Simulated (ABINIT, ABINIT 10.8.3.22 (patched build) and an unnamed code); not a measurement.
## RbCaH3 (Pm-3m): one GW calculation in two programs

Aim: repeat a many-body step on RbCaH3 (Pm-3m) in a second program.

Method: LDA and many-body steps on it, plane waves, in ABINIT 10.8.3.22 (patched build) and the unnamed code.

This is a report of a sequence of runs, with most program output left out.

## Step 1: The structure

The structure is cubic, space group Pm-3m (No. 221). The conventional cell has a = 4.547 Å, b = 4.547 Å, c = 4.547 Å, α = 90.00°, β = 90.00°, γ = 90.00°. Rb has 12 H at 3.22 Å nearest. Nearest to Ca lie 6 H at 2.27 Å. Nearest to H lie 2 Ca at 2.27 Å and 8 H at 3.22 Å and 4 Rb at 3.22 Å. Farther neighbours are not listed.

The cell and positions come from the Crystallography Open Database and are kept as given unless a step says otherwise.

## Step 2: Empty states on the mesh, 2×2×2 mesh, 179 bands

This step: ABINIT 10.8.3.22 (patched build); DFT, LDA, plane waves, norm-conserving pseudopotentials.

The sums over transitions need many empty states on a uniform mesh; this step solves for them.

run.abi reads:

```
acell 3*1.0 Angstrom
rprim 
  4.547000000000 0.000000000000 0.000000000000
  0.000000000000 4.547000000000 0.000000000000
  0.000000000000 0.000000000000 4.547000000000
ntypat 3
znucl 37 20 1
natom 5
typat 1 2 3 3 3
xred 
  0.000000000000 0.000000000000 0.000000000000
  0.500000000000 0.500000000000 0.500000000000
  0.000000000000 0.500000000000 0.500000000000
  0.500000000000 0.000000000000 0.500000000000
  0.500000000000 0.500000000000 0.000000000000
pp_dirpath "pseudos"
pseudos "Rb.upf, Ca.upf, H.upf"
ecut 31
ngkpt 2 2 2
nshiftk 1
shiftk 0 0 0
kptopt 1
chksymbreak 0
iscf -2
irdden 1
istwfk *1
nband 179
nbdbuf 16
tolwfr 1e-09
nstep 60
prtvol 0
indata_prefix "in"
outdata_prefix "out"
tmpdata_prefix "tmp"
```

On the command line:

```
$ abinit run.abi > log
```

Numbers from this step:

```yaml
gap: 2.932 eV
k_of_the_valence_top: 0.5, 0.5, 0
k_of_the_conduction_bottom: 0.5, 0.5, 0
least_direct_gap: 2.932 eV
k_points_computed: 4
lowest_point_of_the_top_converged_band_above_the_valence_top: 72.3230 eV
```

On this mesh the gap is 2.932 eV.

The density comes from a self-consistent run that is not shown.

## Step 3: Screening, 2×2×2 mesh, 73 bands, screening to 114.3 eV

The RPA dielectric matrix is built and inverted for each q.

This step: RPA screening on LDA, plane waves, norm-conserving pseudopotentials.

Edit run.abi of step 2 so:

```diff
@@ -23,10 +23,11 @@
 chksymbreak 0
-iscf -2
-irdden 1
 istwfk *1
-nband 179
-nbdbuf 16
-tolwfr 1e-09
-nstep 60
-prtvol 0
+occopt 1
+irdwfk 1
+optdriver 3
+nband 73
+ecuteps 4.2
+inclvkb 2
+awtr 1
+symchi 1
 indata_prefix "in"
```

On the command line:

```
$ abinit run.abi > log
```

This step gave:

```yaml
eps_infinity_with_local_fields_on_this_mesh_along_the_program_s_q_direction: 3.804
the_same_without_local_fields: 4.289
plasma_frequency: 17.96 eV
plane_waves_in_the_screening_matrix: 251
```

Local fields lower ε∞ by 11 %. On a Γ-centred mesh this coarse the value itself is usually too large, while a short band sum pulls it down.

## Step 4: ABINIT, norm-conserving, Godby-Needs plasmon pole

The self-energy is evaluated for the states that the input lists, and the levels follow from it, in one-shot runs by the linearised quasiparticle equation.

This step: G0W0 on LDA, plane waves, norm-conserving pseudopotentials.

Edit run.abi of step 3 so:

```diff
@@ -26,8 +26,17 @@
 irdwfk 1
-optdriver 3
+optdriver 4
 nband 73
+gwcalctyp 0
+ecutsigx 31
+symsigma 1
+nkptgw 2
+kptgw 
+  0.5000000000 0.5000000000 0.0000000000
+  0.0000000000 0.0000000000 0.0000000000
+bdgw 
+  10 14
+  10 14
 ecuteps 4.2
-inclvkb 2
-awtr 1
-symchi 1
+irdscr 1
+ppmodel 1
 indata_prefix "in"
```

On the command line:

```
$ abinit run.abi > log
```

This step gave:

```
G0W0 gap on the points computed              : 5.383 eV
starting gap on the mesh                     : 2.932 eV
k of the valence top                         : 0.5, 0.5, 0
k of the conduction bottom                   : 0.5, 0.5, 0
Z at the valence top                         : 0.778
Z at the conduction bottom                   : 0.822
least direct G0W0 gap on the computed points : 5.383 eV
```

The gap on the mesh goes from 2.93 eV to 5.38 eV, a correction of +2.45 eV.

## Step 5: Screening, 2×2×2 mesh, 73 bands, screening to 114.3 eV

This step: RPA screening on LDA, plane waves, norm-conserving pseudopotentials.

Edit run.abi of step 4 so:

```diff
@@ -26,17 +26,14 @@
 irdwfk 1
-optdriver 4
+optdriver 3
 nband 73
-gwcalctyp 0
-ecutsigx 31
-symsigma 1
-nkptgw 2
-kptgw 
-  0.5000000000 0.5000000000 0.0000000000
-  0.0000000000 0.0000000000 0.0000000000
-bdgw 
-  10 14
-  10 14
 ecuteps 4.2
-irdscr 1
-ppmodel 1
+inclvkb 2
+awtr 1
+symchi 1
+gwcalctyp 2
+nfreqre 16
+freqremax 40 eV
+nfreqim 8
+spmeth 1
+nomegasf 120
 indata_prefix "in"
```

On the command line:

```
$ abinit run.abi > log
```

Numbers from this step:

```
ε∞ with local fields, on this mesh, along the program's q direction : 3.815
the same without local fields                                       : 4.303
plasma frequency                                                    : 17.96 eV
plane waves in the screening matrix                                 : 251
```

## Step 6: ABINIT, norm-conserving, contour deformation

This step: G0W0 on LDA, plane waves, norm-conserving pseudopotentials.

Edit run.abi of step 5 so:

```diff
@@ -26,14 +26,16 @@
 irdwfk 1
-optdriver 3
+optdriver 4
 nband 73
+gwcalctyp 2
+ecutsigx 31
+symsigma 1
+nkptgw 2
+kptgw 
+  0.5000000000 0.5000000000 0.0000000000
+  0.0000000000 0.0000000000 0.0000000000
+bdgw 
+  10 14
+  10 14
 ecuteps 4.2
-inclvkb 2
-awtr 1
-symchi 1
-gwcalctyp 2
-nfreqre 16
-freqremax 40 eV
-nfreqim 8
-spmeth 1
-nomegasf 120
+irdscr 1
 indata_prefix "in"
```

On the command line:

```
$ abinit run.abi > log
```

This step gave:

| Property | Result |
| --- | --- |
| G0W0 gap on the points computed | 5.190 eV |
| starting gap on the mesh | 2.932 eV |
| k of the valence top | 0.5, 0.5, 0 |
| k of the conduction bottom | 0.5, 0.5, 0 |
| Z at the valence top | 0.719 |
| Z at the conduction bottom | 0.762 |
| least direct G0W0 gap on the computed points | 5.190 eV |

Against G0W0 in ABINIT (2×2×2 mesh, 73 bands, screening to 114.3 eV, Godby-Needs plasmon pole), the gap moves by −0.193 eV.

## Step 7: unnamed code, norm-conserving, Godby-Needs plasmon pole

This step: unnamed code; G0W0 on LDA, plane waves, norm-conserving pseudopotentials.

Now the one-shot GW correction: screening in the RPA, then the self-energy of the levels asked for.

input.yaml reads:

```yaml
crystal:
  lattice:
    - [4.547, 0.0, 0.0]
    - [0.0, 4.547, 0.0]
    - [0.0, 0.0, 4.547]
  atoms:
    - { symbol: Rb, position: [0.0, 0.0, 0.0] }
    - { symbol: Ca, position: [0.5, 0.5, 0.5] }
    - { symbol: H, position: [0.0, 0.5, 0.5] }
    - { symbol: H, position: [0.5, 0.0, 0.5] }
    - { symbol: H, position: [0.5, 0.5, 0.0] }
kpoints:
  mp_grid: { grid: [2, 2, 2] }
hamiltonian:
  xc: lda
  pseudopotentials: { kind: nc, accuracy: standard }
scf:
  occupations: { method: fixed }
gw:
  n_empty_bands: 62
  ecut_chi: 114.29
  qp_bands: [v2, c2]
  qp_kpoints: [[0.5, 0.5, 0.0], [0.0, 0.0, 0.0]]
  screening: { model: godby_needs }
  pair_densities: pseudo
  plasmon_pole_fit_frequency: 17.9631
basis:
  ecutwfc: 843.55
```

On the command line:

```
$ dft run input.yaml --threads 1 --pin off --max-ram 1382MiB --backend cpu --events-out ev --progress --plain --runs-dir out
```

Run time: 5.7 s. Hardware: 1 thread; peak memory 0.3 GiB.

Numbers from this step:

```yaml
g0w0_gap_on_the_points_computed: 5.388 eV
starting_gap_on_the_mesh: 2.919 eV
z_at_the_valence_top: 0.7683
z_at_the_conduction_bottom: 0.8131
k_of_the_valence_top: 0, -0.5, -0.5
k_of_the_conduction_bottom: 0, -0.5, -0.5
gap_by_the_linearised_equation: 5.421 eV
```

Against G0W0 in ABINIT (2×2×2 mesh, 73 bands, screening to 114.3 eV, Godby-Needs plasmon pole), the gap moves by +0.005 eV.

## Step 8: unnamed code, PAW, contour deformation

This step: G0W0 on LDA, plane waves, PAW.

input.yaml, the sections that differ from step 7:

```yaml
hamiltonian:
  xc: lda
gw:
  n_empty_bands: 62
  ecut_chi: 114.29
  qp_bands: [v2, c2]
  qp_kpoints: [[0.5, 0.5, 0.0], [0.0, 0.0, 0.0]]
  screening: { model: contour_deformation }
# crystal, kpoints, scf: as in step 7
# basis: removed
```

The job ended after 3 s (1 thread; peak memory 0.29 GiB).

This step gave:

* G0W0 gap on the points computed: 5.270 eV
* starting gap on the mesh: 2.920 eV
* Z at the valence top: 0.7391
* Z at the conduction bottom: 0.7853
* k of the valence top: 0, -0.5, -0.5
* k of the conduction bottom: 0, -0.5, -0.5
* gap by the linearised equation: 5.353 eV

Against G0W0 in ABINIT (2×2×2 mesh, 73 bands, screening to 114.3 eV, contour deformation), the gap moves by +0.080 eV.

## Step 9: unnamed code, norm-conserving, contour deformation

This step: G0W0 on LDA, plane waves, norm-conserving pseudopotentials.

Edit input.yaml of step 8 so:

```diff
@@ -15,2 +15,3 @@
   xc: lda
+  pseudopotentials: { kind: nc, accuracy: standard }
 scf:
@@ -23 +24,4 @@
   screening: { model: contour_deformation }
+  pair_densities: pseudo
+basis:
+  ecutwfc: 843.55
```

It took 5.4 s on 1 thread; peak memory 0.29 GiB.

This step gave:

```
G0W0 gap on the points computed : 5.253 eV
starting gap on the mesh        : 2.919 eV
k of the valence top            : 0, -0.5, -0.5
k of the conduction bottom      : 0, -0.5, -0.5
gap by the linearised equation  : 5.335 eV
```

Against G0W0 in ABINIT (2×2×2 mesh, 73 bands, screening to 114.3 eV, contour deformation), the gap moves by +0.063 eV.

## Step 10: The runs together

Times are wall times on the hardware named with each run, good to a factor of about two.

```
                                              run   mesh  bands  screening cutoff (eV)  DFT gap (eV)  gap on the mesh (eV)  direct (eV)  ε∞ used   time
ABINIT, norm-conserving, Godby-Needs plasmon pole  2×2×2     73                  114.3         2.932                 5.383        5.383     3.80      -
     ABINIT, norm-conserving, contour deformation  2×2×2     73                  114.3         2.932                 5.190        5.190     3.81      -
unnamed code, norm-conserving, Godby-Needs plasmon pole  2×2×2     73                 114.29         2.919                 5.388            -     3.82  5.7 s
                unnamed, PAW, contour deformation  2×2×2     73                 114.29         2.920                 5.270            -     3.82    3 s
    unnamed, norm-conserving, contour deformation  2×2×2     73                 114.29         2.919                 5.253            -     3.82  5.4 s
```

## Step 11: What came out

```
ABINIT, norm-conserving, Godby-Needs plasmon pole : 5.383 eV
ABINIT, norm-conserving, contour deformation      : 5.190 eV
unnamed code, norm-conserving, Godby-Needs plasmon pole : 5.388 eV
unnamed code, PAW, contour deformation                  : 5.270 eV
unnamed code, norm-conserving, contour deformation      : 5.253 eV
known limits                                      : not at the basis limit; no spin-orbit coupling; coarse k mesh
```

unnamed code, norm-conserving, Godby-Needs plasmon pole lies +0.005 eV from ABINIT, norm-conserving, Godby-Needs plasmon pole; the starts differ by −0.013 eV and the shifts by +0.018 eV. The unnamed code solves the quasiparticle equation for its root while ABINIT linearises it; linearised, the unnamed code gives 5.421 eV, +0.038 eV from ABINIT. The unnamed code, PAW, contour deformation lies +0.080 eV from ABINIT, norm-conserving, contour deformation; the starts differ by −0.012 eV and the shifts by +0.092 eV. The unnamed code solves the quasiparticle equation for its root while ABINIT linearises it; linearised, the unnamed code gives 5.353 eV, +0.163 eV from ABINIT. The unnamed code, norm-conserving, contour deformation lies +0.063 eV from ABINIT, norm-conserving, contour deformation; the starts differ by −0.013 eV and the shifts by +0.076 eV. The unnamed code solves the quasiparticle equation for its root while ABINIT linearises it; linearised, the unnamed code gives 5.335 eV, +0.145 eV from ABINIT. Rows with PAW differ in potentials and in the treatment of core-valence exchange; only pairs with norm-conserving files and the same frequency model test the programs themselves. The unnamed code builds its density on the GW mesh itself and its time holds the whole chain; ABINIT read a density from a denser mesh. Bands and cutoff are finite, so the gap is not at the basis limit. The miss can reach some tenths of an eV and take either sign; the mesh is an error of its own. In the G0W0 runs levels were corrected at 2 k points alone, so a gap called «on the mesh» is the least over those, and an edge elsewhere would be missed. The 2×2×2 mesh is coarse for this cell (its supercell is 9 Å along the shortest edge). The RPA ε∞ on it, from the LDA start, is 3.82; such meshes misread the long-range screening, most where the gap is narrow. This is the ideal cubic cell; many perovskites, halides above all, are cubic only on average, and local tilts or off-centring can widen the gap. The many-body steps are scalar-relativistic: spin-orbit coupling is not in them.

[Paths, hosts, dates, memory and timing lines, banners, echoed tables and standing remarks are left out of the program output.]

[Logs are printed without paths, hosts, clocks, repeated set-up lines and the standing remarks that a program may print on its own settings, such as how far it seeks lower states.]

[Runs of the session that timed out or met a known fault of the program may be left out.]

[Hosts, paths, dates, database ids (printed as entryN), source tags and the programs' standing remarks are cut or masked in the printed files.]

[G0W0 gaps are taken among the corrected bands and points alone; a level outside them can change the order at an edge.]

[Where the unnamed code stands beside ABINIT at settings called matched, ABINIT's density can come from a denser mesh and the files from another edition; pairs whose starting gaps differed by over 0.03 eV were left out, so agreement reads better than it is.]
